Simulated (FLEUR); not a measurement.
# TiAu: a ladder in the smearing, part 2 of 3

Wanted: the cheapest choice of the smearing that holds the magnetic results of TiAu.

FLEUR MaX-R8.1; PBE; all-electron FLAPW, Dirac cores, scalar-relativistic bands.

So far. Step 2 (Rung 1 (width 0.5 eV), start ferro ++): After 35 cycles the seed has died away: no moment is left. Step 3 (Rung 1 (width 0.5 eV), start antiferro +-): This start lies +0.0 meV a seeded atom from the first; its moments have collapsed.

## (5) Rung 2 (width 0.25 eV), start antiferro +-

inp.xml reads:

```
<?xml version="1.0" encoding="UTF-8" standalone="no"?>
<fleurInput fleurInputVersion="0.39">
   <comment>
      TiAu
   </comment>
   <calculationSetup>
      <cutoffs Kmax="3.6" Gmax="10.8" GmaxXC="10.8" numbands="0"/>
      <scfLoop itmax="90" minDistance="0.00002" maxIterBroyd="15" imix="Anderson" alpha="0.05" precondParam="0.0" spinf="2.0" sdNocoIR="T"/>
      <coreElectrons ctail="T" frcor="F" kcrel="0" coretail_lmax="0"/>
      <xcFunctional name="pbe" relativisticCorrections="F"/>
      <magnetism jspins="2"/>
      <soc l_soc="F" theta="0.0" phi="0.0" spav="F"/>
      <expertModes spex="0" secvar="F"/>
      <geometryOptimization l_f="F" forcealpha="1.0" forcemix="BFGS" epsdisp="0.00001" epsforce="0.00001"/>
      <ldaU l_linMix="F" mixParam="0.05" spinf="1.0"/>
   </calculationSetup>
   <cell>
      <bzIntegration valenceElectrons="58.0" mode="hist" fermiSmearingEnergy="0.00918733">
         <kPointListSelection listName="default-1"/>
         <xi:include xmlns:xi="http://www.w3.org/2001/XInclude" href="kpts.xml"> </xi:include>
      </bzIntegration>
      <xi:include xmlns:xi="http://www.w3.org/2001/XInclude" href="sym.xml"> </xi:include>
      <bulkLattice scale="1.0">
         <bravaisMatrix>
            <row-1>    8.7212209347825116     0.0000000000000000     0.0000000000000000</row-1>
            <row-2>    0.0000000000000000     5.5845080609516220     0.0000000000000000</row-2>
            <row-3>    0.0000000000000000     0.0000000000000000     9.3494445678981197</row-3>
         </bravaisMatrix>
      </bulkLattice>
   </cell>
   <atomSpecies>
      <species name="Titanium (1.001" element="Ti" atomicNumber="22">
         <mtSphere radius="2.61" gridPoints="863" logIncrement="0.014"/>
         <atomicCutoffs lmax="10" lnonsphr="8"/>
         <electronConfig flipSpins="F">
            <coreConfig>(1s1/2) (2s1/2) (2p1/2) (2p3/2)</coreConfig>
            <valenceConfig>(3s1/2) (3p1/2) (3p3/2) (4s1/2) (3d3/2) (3d5/2)</valenceConfig>
            <stateOccupation state="(3d3/2)" spinUp="0.4" spinDown="0.4"/>
            <stateOccupation state="(3d5/2)" spinUp="1.1005" spinDown="0.0995"/>
         </electronConfig>
         <energyParameters s="4" p="4" d="3" f="4"/>
         <lo type="SCLO" l="0" n="3" eDeriv="0"/>
         <lo type="SCLO" l="1" n="3" eDeriv="0"/>
      </species>
      <species name="Titanium (-1.001" element="Ti" atomicNumber="22">
         <mtSphere radius="2.61" gridPoints="863" logIncrement="0.014"/>
         <atomicCutoffs lmax="10" lnonsphr="8"/>
         <electronConfig flipSpins="F">
            <coreConfig>(1s1/2) (2s1/2) (2p1/2) (2p3/2)</coreConfig>
            <valenceConfig>(3s1/2) (3p1/2) (3p3/2) (4s1/2) (3d3/2) (3d5/2)</valenceConfig>
            <stateOccupation state="(3d3/2)" spinUp="0.4" spinDown="0.4"/>
            <stateOccupation state="(3d5/2)" spinUp="0.0995" spinDown="1.1005"/>
         </electronConfig>
         <energyParameters s="4" p="4" d="3" f="4"/>
         <lo type="SCLO" l="0" n="3" eDeriv="0"/>
         <lo type="SCLO" l="1" n="3" eDeriv="0"/>
      </species>
      <species name="Gold (Au)" element="Au" atomicNumber="79">
         <mtSphere radius="2.61" gridPoints="863" logIncrement="0.016"/>
         <atomicCutoffs lmax="10" lnonsphr="8"/>
         <electronConfig flipSpins="F">
            <coreConfig>(1s1/2) (2s1/2) (2p1/2) (2p3/2) (3s1/2) (3p1/2) (3p3/2) (4s1/2) (3d3/2) (3d5/2) (4p1/2) (4p3/2) (5s1/2) (4d3/2) (4d5/2) (4f5/2) (4f7/2)</coreConfig>
            <valenceConfig>(5p1/2) (5p3/2) (6s1/2) (5d3/2) (5d5/2)</valenceConfig>
            <stateOccupation state="(6s1/2)" spinUp="0.500000" spinDown="0.500000"/>
         </electronConfig>
         <energyParameters s="6" p="6" d="5" f="5"/>
         <lo type="SCLO" l="1" n="5" eDeriv="0"/>
      </species>
   </atomSpecies>
   <atomGroups>
      <atomGroup species="Titanium (1.001">
         <relPos label="                   1">1.000/4.000 .0000000000 -.1798094900</relPos>
         <force calculate="T" relaxXYZ="TTT"/>
      </atomGroup>
      <atomGroup species="Titanium (-1.001">
         <relPos label="                   2">-1.000/4.000 .0000000000 .1798094900</relPos>
         <force calculate="T" relaxXYZ="TTT"/>
      </atomGroup>
      <atomGroup species="Gold (Au)">
         <relPos label="                   3">1.000/4.000 1.000/2.000 .3241104800</relPos>
         <force calculate="T" relaxXYZ="TTT"/>
      </atomGroup>
      <atomGroup species="Gold (Au)">
         <relPos label="                   4">-1.000/4.000 1.000/2.000 -.3241104800</relPos>
         <force calculate="T" relaxXYZ="TTT"/>
      </atomGroup>
   </atomGroups>
   <output dos="F" band="F" slice="F">
      <bandDOS minEnergy="-.5*Htr" maxEnergy="0.5*Htr" sigma="0.015" storeEVData="T"/>
      <plotting iplot="0" polar="F">
         <plot TwoD="T" vec1="  1.0  0.0  0.0" vec2="  0.0  1.0  0.0" vec3="  0.0  0.0  1.0" zero="  0.0  0.0  0.0" file="plot"/>
      </plotting>
      <moessbauerParams electricFieldGradient="F" isomerShift="F" coreHyperfine="F" valenceHyperfine="F"/>
   </output>
</fleurInput>
```

crystal.txt reads:

```
TiAu
&input film=F cartesian=F /
4.61507137000  0.00000000000  0.00000000000
0.00000000000  2.95519440000  0.00000000000
0.00000000000  0.00000000000  4.94751300000
1.8897261246
1.0 1.0 1.0

4
22 0.25000000000  0.00000000000  0.82019051000 : 1.001
22 0.75000000000  0.00000000000  0.17980949000 : -1.001
79 0.25000000000  0.50000000000  0.32411048000
79 0.75000000000  0.50000000000  0.67588952000

&kpt div1=6 div2=10 div3=6 gamma=T /
```

Command:

```
> OMP_NUM_THREADS=1 inpgen -f crystal.txt > inpgen.log  # inp.xml is then edited as shown
> OMP_NUM_THREADS=1 mpirun -n 4 fleur_MPI > fleur.log
```

What it wrote:

```text
[banner, memory and clock lines left out]
Welcome to FLEUR        (www.flapw.de)
      MaX-Release 8.1          (www.max-centre.eu)

 ========== k-point set info ==========
 Selected k-point list: default-1
 k-point list type: mesh
 6 x 10 x 6
 Number of k points: 96

 [... set-up left out ...]
 Iteration:     1   Distance:      24.14470780 me/bohr^3
 Iteration:     2   Distance:      16.79259088 me/bohr^3
 Iteration:     3   Distance:       9.09441132 me/bohr^3
 Iteration:     4   Distance:       7.32022250 me/bohr^3
 Iteration:     5   Distance:       4.30400269 me/bohr^3
[...]
<sumOfEigenvalues value="   -24421.3231472723">
               <coreElectrons value="-24389.8494377970"/>
               <valenceElectrons value="-31.4737094753"/>
            </sumOfEigenvalues>
         [... left out ...]
            <freeEnergy value="-39803.5513953838"/>
            <extrapolationTo0K value="-39803.5332309250"/>
         </totalEnergy>
         <densityConvergence units="me/bohr^3">
            <chargeDensity spin="1" distance="0.0000106604"/>
            <chargeDensity spin="2" distance="0.0000106052"/>
            <overallChargeDensity distance="0.0000151378"/>
            <spinDensity distance="0.0000149358"/>
         </densityConvergence>
      </iteration>
```

It took 5.2 min on 4 MPI ranks of Arm Neoverse V1, shared host; peak memory 0.51 GiB; 21 min of CPU time.

Read from the output:

```
free energy                                                       : -1083109.8110 eV
program's band gap on this mesh (in a metal only a level spacing) : 0.003220 eV
final state                                                       : non-magnetic
```

After 42 cycles the seed has died away: no moment is left.

## (6) Rung 3 (width 0.12 eV), start ferro ++

inp.xml, as its differences from that of step 5:

```diff
@@ -17,3 +17,3 @@
    <cell>
-      <bzIntegration valenceElectrons="58.0" mode="hist" fermiSmearingEnergy="0.00918733">
+      <bzIntegration valenceElectrons="58.0" mode="hist" fermiSmearingEnergy="0.00440992">
          <kPointListSelection listName="default-1"/>
@@ -44,15 +44,2 @@
       </species>
-      <species name="Titanium (-1.001" element="Ti" atomicNumber="22">
-         <mtSphere radius="2.61" gridPoints="863" logIncrement="0.014"/>
-         <atomicCutoffs lmax="10" lnonsphr="8"/>
-         <electronConfig flipSpins="F">
-            <coreConfig>(1s1/2) (2s1/2) (2p1/2) (2p3/2)</coreConfig>
-            <valenceConfig>(3s1/2) (3p1/2) (3p3/2) (4s1/2) (3d3/2) (3d5/2)</valenceConfig>
-            <stateOccupation state="(3d3/2)" spinUp="0.4" spinDown="0.4"/>
-            <stateOccupation state="(3d5/2)" spinUp="0.0995" spinDown="1.1005"/>
-         </electronConfig>
-         <energyParameters s="4" p="4" d="3" f="4"/>
-         <lo type="SCLO" l="0" n="3" eDeriv="0"/>
-         <lo type="SCLO" l="1" n="3" eDeriv="0"/>
-      </species>
       <species name="Gold (Au)" element="Au" atomicNumber="79">
@@ -72,5 +59,2 @@
          <relPos label="                   1">1.000/4.000 .0000000000 -.1798094900</relPos>
-         <force calculate="T" relaxXYZ="TTT"/>
-      </atomGroup>
-      <atomGroup species="Titanium (-1.001">
          <relPos label="                   2">-1.000/4.000 .0000000000 .1798094900</relPos>
@@ -80,5 +64,2 @@
          <relPos label="                   3">1.000/4.000 1.000/2.000 .3241104800</relPos>
-         <force calculate="T" relaxXYZ="TTT"/>
-      </atomGroup>
-      <atomGroup species="Gold (Au)">
          <relPos label="                   4">-1.000/4.000 1.000/2.000 -.3241104800</relPos>
```

crystal.txt, as its differences from that of step 5:

```diff
@@ -10,3 +10,3 @@
 22 0.25000000000  0.00000000000  0.82019051000 : 1.001
-22 0.75000000000  0.00000000000  0.17980949000 : -1.001
+22 0.75000000000  0.00000000000  0.17980949000 : 1.001
 79 0.25000000000  0.50000000000  0.32411048000
```

What it wrote:

```text
[banner, memory and clock lines left out]
Welcome to FLEUR        (www.flapw.de)
      MaX-Release 8.1          (www.max-centre.eu)

 ========== k-point set info ==========
 Selected k-point list: default-1
 k-point list type: mesh
 6 x 10 x 6
 Number of k points: 96

 [... set-up left out ...]
 Iteration:     1   Distance:      24.10060254 me/bohr^3
 Iteration:     2   Distance:      16.77874770 me/bohr^3
 Iteration:     3   Distance:       9.15349851 me/bohr^3
 Iteration:     4   Distance:       7.00190122 me/bohr^3
 Iteration:     5   Distance:       3.63935614 me/bohr^3
[...]
<sumOfEigenvalues value="   -24421.2914743348">
               <coreElectrons value="-24389.7955429300"/>
               <valenceElectrons value="-31.4959314048"/>
            </sumOfEigenvalues>
         [... left out ...]
            <freeEnergy value="-39803.5385913716"/>
            <extrapolationTo0K value="-39803.5352067113"/>
         </totalEnergy>
         <densityConvergence units="me/bohr^3">
            <chargeDensity spin="1" distance="0.0000128144"/>
            <chargeDensity spin="2" distance="0.0000114235"/>
            <overallChargeDensity distance="0.0000152521"/>
            <spinDensity distance="0.0000188887"/>
         </densityConvergence>
      </iteration>
```

Wall time 2.3 min (4 MPI ranks); peak memory 0.35 GiB.

This step gave:

- free energy: -1083109.4626 eV
- program's band gap on this mesh (in a metal only a level spacing): 0.002997 eV
- magnetization: 1.753 μB
- final state: ferromagnetic
- largest moment: 0.7396 μB

The largest moment moves by +0.74 μB from rung 1, at 0.86 times its CPU time.

## (7) Rung 3 (width 0.12 eV), start antiferro +-

inp.xml, as its differences from that of step 6:

```diff
@@ -44,2 +44,15 @@
       </species>
+      <species name="Titanium (-1.001" element="Ti" atomicNumber="22">
+         <mtSphere radius="2.61" gridPoints="863" logIncrement="0.014"/>
+         <atomicCutoffs lmax="10" lnonsphr="8"/>
+         <electronConfig flipSpins="F">
+            <coreConfig>(1s1/2) (2s1/2) (2p1/2) (2p3/2)</coreConfig>
+            <valenceConfig>(3s1/2) (3p1/2) (3p3/2) (4s1/2) (3d3/2) (3d5/2)</valenceConfig>
+            <stateOccupation state="(3d3/2)" spinUp="0.4" spinDown="0.4"/>
+            <stateOccupation state="(3d5/2)" spinUp="0.0995" spinDown="1.1005"/>
+         </electronConfig>
+         <energyParameters s="4" p="4" d="3" f="4"/>
+         <lo type="SCLO" l="0" n="3" eDeriv="0"/>
+         <lo type="SCLO" l="1" n="3" eDeriv="0"/>
+      </species>
       <species name="Gold (Au)" element="Au" atomicNumber="79">
@@ -59,2 +72,5 @@
          <relPos label="                   1">1.000/4.000 .0000000000 -.1798094900</relPos>
+         <force calculate="T" relaxXYZ="TTT"/>
+      </atomGroup>
+      <atomGroup species="Titanium (-1.001">
          <relPos label="                   2">-1.000/4.000 .0000000000 .1798094900</relPos>
@@ -64,2 +80,5 @@
          <relPos label="                   3">1.000/4.000 1.000/2.000 .3241104800</relPos>
+         <force calculate="T" relaxXYZ="TTT"/>
+      </atomGroup>
+      <atomGroup species="Gold (Au)">
          <relPos label="                   4">-1.000/4.000 1.000/2.000 -.3241104800</relPos>
```

crystal.txt, as its differences from that of step 6:

```diff
@@ -10,3 +10,3 @@
 22 0.25000000000  0.00000000000  0.82019051000 : 1.001
-22 0.75000000000  0.00000000000  0.17980949000 : 1.001
+22 0.75000000000  0.00000000000  0.17980949000 : -1.001
 79 0.25000000000  0.50000000000  0.32411048000
```

What it wrote:

```text
[banner, memory and clock lines left out]
Welcome to FLEUR        (www.flapw.de)
      MaX-Release 8.1          (www.max-centre.eu)

 ========== k-point set info ==========
 Selected k-point list: default-1
 k-point list type: mesh
 6 x 10 x 6
 Number of k points: 96

 [... set-up left out ...]
 Iteration:     1   Distance:      24.37333803 me/bohr^3
 Iteration:     2   Distance:      16.78537254 me/bohr^3
 Iteration:     3   Distance:       9.33196541 me/bohr^3
 Iteration:     4   Distance:       7.26882130 me/bohr^3
 Iteration:     5   Distance:       3.71986969 me/bohr^3
[...]
<sumOfEigenvalues value="   -24421.4545691104">
               <coreElectrons value="-24389.9342476982"/>
               <valenceElectrons value="-31.5203214123"/>
            </sumOfEigenvalues>
         [... left out ...]
            <freeEnergy value="-39803.5366342895"/>
            <extrapolationTo0K value="-39803.5318228943"/>
         </totalEnergy>
         <densityConvergence units="me/bohr^3">
            <chargeDensity spin="1" distance="0.0000089772"/>
            <chargeDensity spin="2" distance="0.0000090119"/>
            <overallChargeDensity distance="0.0000101093"/>
            <spinDensity distance="0.0000148800"/>
         </densityConvergence>
      </iteration>
```

The job ended after 6 min (4 MPI ranks; peak memory 0.52 GiB).

Numbers from this step:

```yaml
free_energy: -1083109.4093 eV
program_s_band_gap_on_this_mesh_in_a_metal_only_a_level_spacing: 7.64e-8 eV
final_state: non-magnetic
```

This start lies +26.6 meV a seeded atom from the first, a change of +26.6 meV since rung 1; its moments have collapsed.

## (8) Rung 4 (width 0.05 eV), start ferro ++

inp.xml, as its differences from that of step 7:

```diff
@@ -17,3 +17,3 @@
    <cell>
-      <bzIntegration valenceElectrons="58.0" mode="hist" fermiSmearingEnergy="0.00440992">
+      <bzIntegration valenceElectrons="58.0" mode="hist" fermiSmearingEnergy="0.00183747">
          <kPointListSelection listName="default-1"/>
@@ -44,15 +44,2 @@
       </species>
-      <species name="Titanium (-1.001" element="Ti" atomicNumber="22">
-         <mtSphere radius="2.61" gridPoints="863" logIncrement="0.014"/>
-         <atomicCutoffs lmax="10" lnonsphr="8"/>
-         <electronConfig flipSpins="F">
-            <coreConfig>(1s1/2) (2s1/2) (2p1/2) (2p3/2)</coreConfig>
-            <valenceConfig>(3s1/2) (3p1/2) (3p3/2) (4s1/2) (3d3/2) (3d5/2)</valenceConfig>
-            <stateOccupation state="(3d3/2)" spinUp="0.4" spinDown="0.4"/>
-            <stateOccupation state="(3d5/2)" spinUp="0.0995" spinDown="1.1005"/>
-         </electronConfig>
-         <energyParameters s="4" p="4" d="3" f="4"/>
-         <lo type="SCLO" l="0" n="3" eDeriv="0"/>
-         <lo type="SCLO" l="1" n="3" eDeriv="0"/>
-      </species>
       <species name="Gold (Au)" element="Au" atomicNumber="79">
@@ -72,5 +59,2 @@
          <relPos label="                   1">1.000/4.000 .0000000000 -.1798094900</relPos>
-         <force calculate="T" relaxXYZ="TTT"/>
-      </atomGroup>
-      <atomGroup species="Titanium (-1.001">
          <relPos label="                   2">-1.000/4.000 .0000000000 .1798094900</relPos>
@@ -80,5 +64,2 @@
          <relPos label="                   3">1.000/4.000 1.000/2.000 .3241104800</relPos>
-         <force calculate="T" relaxXYZ="TTT"/>
-      </atomGroup>
-      <atomGroup species="Gold (Au)">
          <relPos label="                   4">-1.000/4.000 1.000/2.000 -.3241104800</relPos>
```

crystal.txt, as its differences from that of step 7:

```diff
@@ -10,3 +10,3 @@
 22 0.25000000000  0.00000000000  0.82019051000 : 1.001
-22 0.75000000000  0.00000000000  0.17980949000 : -1.001
+22 0.75000000000  0.00000000000  0.17980949000 : 1.001
 79 0.25000000000  0.50000000000  0.32411048000
```

What it wrote:

```text
[banner, memory and clock lines left out]
Welcome to FLEUR        (www.flapw.de)
      MaX-Release 8.1          (www.max-centre.eu)

 ========== k-point set info ==========
 Selected k-point list: default-1
 k-point list type: mesh
 6 x 10 x 6
 Number of k points: 96

 [... set-up left out ...]
 Iteration:     1   Distance:      24.07208068 me/bohr^3
 Iteration:     2   Distance:      16.79879031 me/bohr^3
 Iteration:     3   Distance:       9.15409180 me/bohr^3
 Iteration:     4   Distance:       6.92097883 me/bohr^3
 Iteration:     5   Distance:       3.62934592 me/bohr^3
[...]
<sumOfEigenvalues value="   -24421.2986456130">
               <coreElectrons value="-24389.7938502734"/>
               <valenceElectrons value="-31.5047953397"/>
            </sumOfEigenvalues>
         [... left out ...]
            <freeEnergy value="-39803.5359367252"/>
            <extrapolationTo0K value="-39803.5354013806"/>
         </totalEnergy>
         <densityConvergence units="me/bohr^3">
            <chargeDensity spin="1" distance="0.0000067475"/>
            <chargeDensity spin="2" distance="0.0000047945"/>
            <overallChargeDensity distance="0.0000076595"/>
            <spinDensity distance="0.0000088523"/>
         </densityConvergence>
      </iteration>
```

Elapsed: 2.1 min, on 4 MPI ranks; peak memory 0.35 GiB; 8.3 min of CPU time.

This step gave:

* free energy: -1083109.3903 eV
* program's band gap on this mesh (in a metal only a level spacing): 0 eV
* magnetization: 1.823 μB
* final state: ferromagnetic
* largest moment: 0.7752 μB

The largest moment moves by +0.04 μB from rung 3, at 0.89 times its CPU time.

[end of part 2 of 3]

[Logs and program files are shortened in this print: banners, set-up blocks, solver, clock and traceback lines can be left out without a mark of their own.]

[Logs are printed without paths, hosts, clocks, repeated set-up lines and the standing remarks that a program may print on its own settings, such as how far it seeks lower states.]

[Hosts, paths, dates, database ids (printed as entryN), source tags and the programs' standing remarks are cut or masked in the printed files.]

[Where a cell is said to come from a database of computed structures, the database is the Materials Project.]
